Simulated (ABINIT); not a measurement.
# SnS2 (Berndtite-2T): G0W0 in ABINIT against the screening cutoff in the self-energy, part 2 of 2

How does the gap of SnS2 (Berndtite-2T) converge in the screening cutoff in the self-energy?

ABINIT 10.8.3; PBE and many-body steps on it, plane waves. Known limits of the many-body steps: not at the basis limit; exchange with frozen shells missing; no spin-orbit coupling; coarse k mesh.

So far. Step 2 (Screening, 3×3×2 mesh, 445 bands, screening to 272.1 eV): Local fields lower ε∞ by 14 %. On a Γ-centred mesh this coarse the value itself is usually too large, while a short band sum pulls it down. Step 5 (3.5 Ha): The gap on the mesh goes from 1.89 eV to 2.56 eV, a correction of +0.67 eV.

The database entry behind the starting cell differs from later determinations by our own check (c about 0.5 % short), so it need not match the best structure at ambient conditions.

## (6) 5 Ha

Level of this step: G0W0 on PBE, plane waves, norm-conserving pseudopotentials (ABINIT).

The input, run.abi:

```
acell 3*1.0 Angstrom
rprim 
  3.639000000016 -0.000000000004 0.000000000000
  -1.819500000005 3.151466444388 0.000000000000
  0.000000000000 0.000000000000 5.868000000000
ntypat 2
znucl 50 16
natom 3
typat 1 2 2
xred 
  0.000000000000 0.000000000000 0.000000000000
  0.333333333333 0.666666666667 0.250000000000
  0.666666666667 0.333333333333 0.750000000000
pp_dirpath "pseudos"
pseudos "Sn.upf, S.upf"
ecut 32
ngkpt 3 3 2
nshiftk 1
shiftk 0 0 0
kptopt 1
chksymbreak 0
istwfk *1
occopt 1
irdwfk 1
optdriver 4
nband 445
gwcalctyp 0
ecutsigx 32
symsigma 1
nkptgw 2
kptgw 
  0.0000000000 0.0000000000 0.0000000000
  0.3333333333 0.0000000000 0.5000000000
bdgw 
  11 15
  12 15
ecuteps 5
irdscr 1
ppmodel 1
indata_prefix "in"
outdata_prefix "out"
tmpdata_prefix "tmp"
```

Command:

```
$ OMP_NUM_THREADS=1 mpirun -n 8 abinit run.abi > log
```

The program printed:

```text
.Version 10.8.3 of ABINIT. v10.8.2 released Aug 2026.

 Symmetries : space group P-3 m 1 (#164); Bravais hP (primitive hexag.)
[... echo of the input left out ...]
== DATASET  1 ==================================================================
-   mpi_nproc: 8, omp_nthreads: 1 (-1 if OMP is not activated)

--- !DatasetInfo
iteration_state: {dtset: 1, }
dimensions: {natom: 3, nkpt: 6, mband: 445, nsppol: 1, nspinor: 1, nspden: 1, mpw: 3959, }
cutoff_energies: {ecut:  32.0, pawecutdg:  -1.0, }
[...]
Band     E0 <VxcDFT>   SigX SigC(E0)      Z dSigC/dE  Sig(E)    E-E0       E
[...]
14   5.663 -12.432  -8.731  -3.588   0.792  -0.263 -12.343   0.089   5.752
       15   8.753 -10.737  -6.262  -4.377   0.799  -0.252 -10.659   0.078   8.831

== END DATASET(S) ==============================================================
================================================================================

 -outvars: echo values of variables after computation  --------
           etotal      0.0000000000E+00
            nband         445
             nkpt           6
          spgroup         164
 [... the other variables as echoed above ...]

 Calculation completed.
```

Run time: 22 s. Hardware: 8 MPI ranks of Intel Xeon Platinum 8488C (Sapphire Rapids), shared host; peak memory 1.9 GiB; 2.9 min of CPU time.

Numbers from this step:

- G0W0 gap on the points computed: 2.626 eV
- starting gap on the mesh: 1.890 eV
- k of the valence top: 0, 0, 0
- k of the conduction bottom: 0.3333, 0, 0.5
- least direct G0W0 gap on the computed points: 2.716 eV

Against the run before, the gap moves by +0.062 eV.

## (7) 7.5 Ha

run.abi: that of step 6 with these lines changed.

```diff
@@ -36,3 +36,3 @@
   12 15
-ecuteps 5
+ecuteps 7.5
 irdscr 1
```

The program printed:

```text
.Version 10.8.3 of ABINIT. v10.8.2 released Aug 2026.

 Symmetries : space group P-3 m 1 (#164); Bravais hP (primitive hexag.)
[... echo of the input left out ...]
== DATASET  1 ==================================================================
-   mpi_nproc: 8, omp_nthreads: 1 (-1 if OMP is not activated)

--- !DatasetInfo
iteration_state: {dtset: 1, }
dimensions: {natom: 3, nkpt: 6, mband: 445, nsppol: 1, nspinor: 1, nspden: 1, mpw: 3959, }
cutoff_energies: {ecut:  32.0, pawecutdg:  -1.0, }
[...]
Band     E0 <VxcDFT>   SigX SigC(E0)      Z dSigC/dE  Sig(E)    E-E0       E
[...]
14   5.663 -12.432  -8.731  -3.655   0.791  -0.265 -12.396   0.036   5.699
       15   8.753 -10.737  -6.262  -4.425   0.798  -0.253 -10.697   0.039   8.792

== END DATASET(S) ==============================================================
================================================================================

 -outvars: echo values of variables after computation  --------
           etotal      0.0000000000E+00
            nband         445
             nkpt           6
          spgroup         164
 [... the other variables as echoed above ...]

 Calculation completed.
```

It took 83 s on 8 MPI ranks; peak memory 2.5 GiB; 11 min of CPU time.

Numbers from this step:

```yaml
g0w0_gap_on_the_points_computed: 2.662 eV
starting_gap_on_the_mesh: 1.890 eV
k_of_the_valence_top: 0, 0, 0
k_of_the_conduction_bottom: 0.3333, 0, 0.5
least_direct_g0w0_gap_on_the_computed_points: 2.736 eV
```

Against the run before, the gap moves by +0.036 eV.

## (8) 10 Ha

run.abi: that of step 7 with these lines changed.

```diff
@@ -36,3 +36,3 @@
   12 15
-ecuteps 7.5
+ecuteps 10
 irdscr 1
```

The program printed:

```text
.Version 10.8.3 of ABINIT. v10.8.2 released Aug 2026.

 Symmetries : space group P-3 m 1 (#164); Bravais hP (primitive hexag.)
[... echo of the input left out ...]
== DATASET  1 ==================================================================
-   mpi_nproc: 8, omp_nthreads: 1 (-1 if OMP is not activated)

--- !DatasetInfo
iteration_state: {dtset: 1, }
dimensions: {natom: 3, nkpt: 6, mband: 445, nsppol: 1, nspinor: 1, nspden: 1, mpw: 3959, }
cutoff_energies: {ecut:  32.0, pawecutdg:  -1.0, }
[...]
Band     E0 <VxcDFT>   SigX SigC(E0)      Z dSigC/dE  Sig(E)    E-E0       E
[...]
14   5.663 -12.432  -8.731  -3.676   0.790  -0.265 -12.413   0.019   5.682
       15   8.753 -10.737  -6.262  -4.438   0.798  -0.253 -10.708   0.029   8.782

== END DATASET(S) ==============================================================
================================================================================

 -outvars: echo values of variables after computation  --------
           etotal      0.0000000000E+00
            nband         445
             nkpt           6
          spgroup         164
 [... the other variables as echoed above ...]

 Calculation completed.
```

The job ended after 1.9 min (8 MPI ranks; peak memory 3.3 GiB; 15 min of CPU time).

Numbers from this step:

```yaml
g0w0_gap_on_the_points_computed: 2.667 eV
starting_gap_on_the_mesh: 1.890 eV
k_of_the_valence_top: 0, 0, 0
k_of_the_conduction_bottom: 0.3333, 0, 0.5
least_direct_g0w0_gap_on_the_computed_points: 2.735 eV
```

Against the run before, the gap moves by +0.005 eV.

## (9) The runs together

Times are wall times on 8 MPI ranks of Intel Xeon Platinum 8488C (Sapphire Rapids), shared host, good to a factor of about two. A run's time includes the screening step that it read.

```csv
run,mesh,bands,screening cutoff (eV),DFT gap (eV),gap on the mesh (eV),direct (eV),ε∞ used,time
1 Ha,3×3×2,445,27.2,1.890,2.555,2.607,11.00,2.2 min
2 Ha,3×3×2,445,54.4,1.890,2.520,2.578,11.00,2.2 min
3.5 Ha,3×3×2,445,95.2,1.890,2.564,2.672,11.00,2.3 min
5 Ha,3×3×2,445,136.1,1.890,2.626,2.716,11.00,2.5 min
7.5 Ha,3×3×2,445,204.1,1.890,2.662,2.736,11.00,3.5 min
10 Ha,3×3×2,445,272.1,1.890,2.667,2.735,11.00,4 min
```

## (10) What came out

```json
{
 "1 Ha": "2.555 eV",
 "2 Ha": "2.520 eV",
 "3.5 Ha": "2.564 eV",
 "5 Ha": "2.626 eV",
 "7.5 Ha": "2.662 eV",
 "10 Ha": "2.667 eV",
 "known limits": "not at the basis limit; exchange with frozen shells missing; no spin-orbit coupling; coarse k mesh"
}
```

**Reading.** The setting moved: screening cutoff in the self-energy. From 1 Ha to 10 Ha the gap moves by +0.11 eV, not steadily: it passes through 2.52 eV. It holds to 0.03 eV from 7.5 Ha on. Bands and screening cutoff are coupled, so a series along one setting does not show full convergence. Bands and cutoff are finite, so the gap is not at the basis limit. The miss can reach some tenths of an eV and take either sign; the mesh is an error of its own. In the G0W0 runs levels were corrected at 2 k points alone, so a gap called «on the mesh» is the least over those, and an edge elsewhere would be missed. The 3×3×2 mesh is coarse for this cell, which bears on the long-range parts of exchange and screening. The norm-conserving file of at least one element keeps a d shell over frozen s and p shells of the same row. Exchange with those shells is missing from the self-energy, an error of 0.3 to 0.9 eV in cases checked, whose sign depends on which edge lies on those atoms. The many-body steps are scalar-relativistic: spin-orbit coupling is not in them.

[Paths, hosts, dates, memory and timing lines, banners, echoed tables and standing remarks are left out of the program output.]

[Logs are printed without paths, hosts, clocks, repeated set-up lines and the standing remarks that a program may print on its own settings, such as how far it seeks lower states.]

[Runs of the session that timed out or met a known fault of the program may be left out.]

[Hosts, paths, dates, database ids (printed as entryN), source tags and the programs' standing remarks are cut or masked in the printed files.]

[G0W0 gaps are taken among the corrected bands and points alone; a level outside them can change the order at an edge.]

[Where the unnamed code stands beside ABINIT at settings called matched, ABINIT's density can come from a denser mesh and the files from another edition; pairs whose starting gaps differed by over 0.03 eV were left out, so agreement reads better than it is.]
